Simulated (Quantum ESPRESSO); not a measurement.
# TiO2 (Rutile): the gap against the share of exact exchange, part 3 of 3

How does the gap of TiO2 (Rutile) depend on the share of exact exchange in a hybrid functional?

Quantum ESPRESSO 7.5; DFT PBE, scalar-relativistic, plane waves, PseudoDojo norm-conserving pseudopotentials, table sr-pbe-0.4.1-standard (the session's first sound run).

So far. Step 7 (Hybrid run, α = 0.2): At α = 0.2 the gap is 3.148 eV, +319 meV from α = 0.15.

### 8. Hybrid run, α = 0.25

Level of this step: DFT HSE-type hybrid, scalar-relativistic, plane waves, PseudoDojo norm-conserving pseudopotentials, table sr-pbe-0.4.1-standard (Quantum ESPRESSO).

Against step 7, at the same geometry, the exact exchange changes.

scf.in

```
 &control
    calculation='scf',
    prefix='x',
    outdir='./tmp',
    pseudo_dir='./pseudo',
    tprnfor=.false.,
    tstress=.false.,
 /
 &system
    ibrav=0,
    nat=6,
    ntyp=2,
    ecutwfc=84.0,
    input_dft='hse',
    occupations='fixed',
    nbnd=26,
    nqx1=2,
    nqx2=2,
    nqx3=2,
    ecutfock=126,
    exx_fraction=0.25,
 /
 &electrons
    conv_thr=1.0d-08,
    mixing_beta=0.7,
    electron_maxstep=100,
 /
ATOMIC_SPECIES
 Ti     47.8670  Ti.upf
 O      15.9990  O.upf
CELL_PARAMETERS angstrom
     4.592200000    0.000000000    0.000000000
     0.000000000    4.592200000    0.000000000
     0.000000000    0.000000000    2.957400000
ATOMIC_POSITIONS crystal
 Ti     0.000000000   0.000000000   0.000000000
 Ti     0.500000000   0.500000000   0.500000000
 O      0.304960000   0.304960000   0.000000000
 O      0.195040000   0.804960000   0.500000000
 O      0.695040000   0.695040000   0.000000000
 O      0.804960000   0.195040000   0.500000000
K_POINTS automatic
 4 4 4 0 0 0
```

Launch:

```bash
$ OMP_NUM_THREADS=1 mpirun -n 4 pw.x -nk 4 -in scf.in > scf.out
```

Log:

```text
[banner, memory and clock lines left out]
Program PWSCF v.7.5

     IMPORTANT: XC functional enforced from input :
     Exchange-correlation= HSE
                           (   1   4  12   4   0   0   0)
     EXX-fraction              =        0.25
     Any further DFT definition will be discarded
     Please, verify this is what you really want

     EXX fraction changed:   0.25
     Message from routine setup :
     BEWARE: nonlinear core correction is not consistent with hybrid XC
[...]
estimated scf accuracy    <          6.9E-09 Ry

     convergence has been achieved in   1 iterations

     Using ACE for calculation of exact exchange
     ACE projected onto    26 (nbndproj) and applied to    26 (nbnd) bands

!!   total energy              =    -367.77311068 Ry
     Harris-Foulkes estimate   =    -367.77311068 Ry
     est. exchange err (dexx)  =          3.1E-09 Ry
     - averaged Fock potential =      23.47593481 Ry
     + Fock energy (ACE)       =     -11.73798381 Ry

     EXX self-consistency reached

     XML data file, charge density, pseudopotentials, collected wavefunctions
```

It took 2.1 min on 4 MPI ranks of AMD EPYC 7R43, shared host; peak memory 0.62 GiB; 8.5 min of CPU time.

At α = 0.25 the gap is 3.479 eV, +330 meV from α = 0.2.

### 9. Hybrid run, α = 0.3

The geometry of step 8 again, with the exact exchange changed.

Edit scf.in of step 8 so:

```diff
@@ -20,3 +20,3 @@
     ecutfock=126,
-    exx_fraction=0.25,
+    exx_fraction=0.3,
  /
```

Log:

```text
[banner, memory and clock lines left out]
Program PWSCF v.7.5

     IMPORTANT: XC functional enforced from input :
     Exchange-correlation= HSE
                           (   1   4  12   4   0   0   0)
     EXX-fraction              =        0.25
     Any further DFT definition will be discarded
     Please, verify this is what you really want

     EXX fraction changed:   0.30
     Message from routine setup :
     BEWARE: nonlinear core correction is not consistent with hybrid XC
[...]
estimated scf accuracy    <          8.5E-10 Ry

     convergence has been achieved in   1 iterations

     Using ACE for calculation of exact exchange
     ACE projected onto    26 (nbndproj) and applied to    26 (nbnd) bands

!!   total energy              =    -367.25122861 Ry
     Harris-Foulkes estimate   =    -367.25122861 Ry
     est. exchange err (dexx)  =          8.0E-09 Ry
     - averaged Fock potential =      28.18084253 Ry
     + Fock energy (ACE)       =     -14.09042847 Ry

     EXX self-consistency reached

     XML data file, charge density, pseudopotentials, collected wavefunctions
```

The job ended after 2.2 min (4 MPI ranks; peak memory 0.63 GiB; 8.6 min of CPU time).

At α = 0.3 the gap is 3.819 eV, +340 meV from α = 0.25.

### 10. Hybrid run, α = 0.35

Against step 9, at the same geometry, the exact exchange changes.

Edit scf.in of step 9 so:

```diff
@@ -20,3 +20,3 @@
     ecutfock=126,
-    exx_fraction=0.3,
+    exx_fraction=0.35,
  /
```

Log:

```text
[banner, memory and clock lines left out]
Program PWSCF v.7.5

     IMPORTANT: XC functional enforced from input :
     Exchange-correlation= HSE
                           (   1   4  12   4   0   0   0)
     EXX-fraction              =        0.25
     Any further DFT definition will be discarded
     Please, verify this is what you really want

     EXX fraction changed:   0.35
     Message from routine setup :
     BEWARE: nonlinear core correction is not consistent with hybrid XC
[...]
estimated scf accuracy    <          4.1E-10 Ry

     convergence has been achieved in   3 iterations

     Using ACE for calculation of exact exchange
     ACE projected onto    26 (nbndproj) and applied to    26 (nbnd) bands

!!   total energy              =    -366.73174245 Ry
     Harris-Foulkes estimate   =    -366.73174245 Ry
     est. exchange err (dexx)  =          7.5E-09 Ry
     - averaged Fock potential =      32.88890860 Ry
     + Fock energy (ACE)       =     -16.44446630 Ry

     EXX self-consistency reached

     XML data file, charge density, pseudopotentials, collected wavefunctions
```

It took 2.3 min on 4 MPI ranks; peak memory 0.62 GiB; 9.3 min of CPU time.

At α = 0.35 the gap is 4.169 eV, +351 meV from α = 0.3.

### 11. Hybrid run, α = 0.4

Against step 10, at the same geometry, the exact exchange changes.

Edit scf.in of step 10 so:

```diff
@@ -20,3 +20,3 @@
     ecutfock=126,
-    exx_fraction=0.35,
+    exx_fraction=0.4,
  /
```

Log:

```text
[banner, memory and clock lines left out]
Program PWSCF v.7.5

     IMPORTANT: XC functional enforced from input :
     Exchange-correlation= HSE
                           (   1   4  12   4   0   0   0)
     EXX-fraction              =        0.25
     Any further DFT definition will be discarded
     Please, verify this is what you really want

     EXX fraction changed:   0.40
     Message from routine setup :
     BEWARE: nonlinear core correction is not consistent with hybrid XC
[...]
estimated scf accuracy    <          9.6E-09 Ry

     convergence has been achieved in   1 iterations

     Using ACE for calculation of exact exchange
     ACE projected onto    26 (nbndproj) and applied to    26 (nbnd) bands

!!   total energy              =    -366.21460092 Ry
     Harris-Foulkes estimate   =    -366.21460093 Ry
     est. exchange err (dexx)  =          8.5E-09 Ry
     - averaged Fock potential =      37.60020053 Ry
     + Fock energy (ACE)       =     -18.80013421 Ry

     EXX self-consistency reached

     XML data file, charge density, pseudopotentials, collected wavefunctions
```

It took 2.8 min on 4 MPI ranks; peak memory 0.62 GiB.

At α = 0.4 the gap is 4.530 eV, +361 meV from α = 0.35.

### 12. Hybrid run, α = 0.45

Against step 11, at the same geometry, the exact exchange changes.

Edit scf.in of step 11 so:

```diff
@@ -20,3 +20,3 @@
     ecutfock=126,
-    exx_fraction=0.4,
+    exx_fraction=0.45,
  /
```

Log:

```text
[banner, memory and clock lines left out]
Program PWSCF v.7.5

     IMPORTANT: XC functional enforced from input :
     Exchange-correlation= HSE
                           (   1   4  12   4   0   0   0)
     EXX-fraction              =        0.25
     Any further DFT definition will be discarded
     Please, verify this is what you really want

     EXX fraction changed:   0.45
     Message from routine setup :
     BEWARE: nonlinear core correction is not consistent with hybrid XC
[...]
estimated scf accuracy    <          6.4E-09 Ry

     convergence has been achieved in   1 iterations

     Using ACE for calculation of exact exchange
     ACE projected onto    26 (nbndproj) and applied to    26 (nbnd) bands

!!   total energy              =    -365.69975223 Ry
     Harris-Foulkes estimate   =    -365.69975224 Ry
     est. exchange err (dexx)  =          6.8E-09 Ry
     - averaged Fock potential =      42.31450973 Ry
     + Fock energy (ACE)       =     -21.15728715 Ry

     EXX self-consistency reached

     XML data file, charge density, pseudopotentials, collected wavefunctions
```

It took 2.7 min on 4 MPI ranks; peak memory 0.62 GiB; 11 min of CPU time.

At α = 0.45 the gap is 4.900 eV, +370 meV from α = 0.4.

### 13. Results

| Property | Result |
| --- | --- |
| α = 0.01 | gap 1.969 eV |
| α = 0.05 | gap 2.208 eV |
| α = 0.1 | gap 2.516 eV |
| α = 0.15 | gap 2.830 eV |
| α = 0.2 | gap 3.148 eV |
| α = 0.25 | gap 3.479 eV |
| α = 0.3 | gap 3.819 eV |
| α = 0.35 | gap 4.169 eV |
| α = 0.4 | gap 4.530 eV |
| α = 0.45 | gap 4.900 eV |

In words: The gap grows almost linearly with the share α of exact exchange: E_g = 1.86 eV + 6.64 eV · α, with a largest miss of 55 meV. The exchange is screened beyond 1/ω with ω = 0.106 per bohr, so only its short-range part is mixed in. The gap is read on the 4×4×4 mesh, with exchange summed on 2×2×2 points; an extremum off the mesh would lower it, and a coarse exchange sum shifts gap and slope. Total energies of these runs are not comparable with the semilocal one. The pseudopotentials and their core corrections were made with PBE.

[Launcher and loader lines and one remark on files are left out of these logs.]

[Logs are printed without paths, hosts, clocks, repeated set-up lines and the standing remarks that a program may print on its own settings, such as how far it seeks lower states.]

[Hosts, paths, dates, database ids (printed as entryN), source tags and the programs' standing remarks are cut or masked in the printed files.]
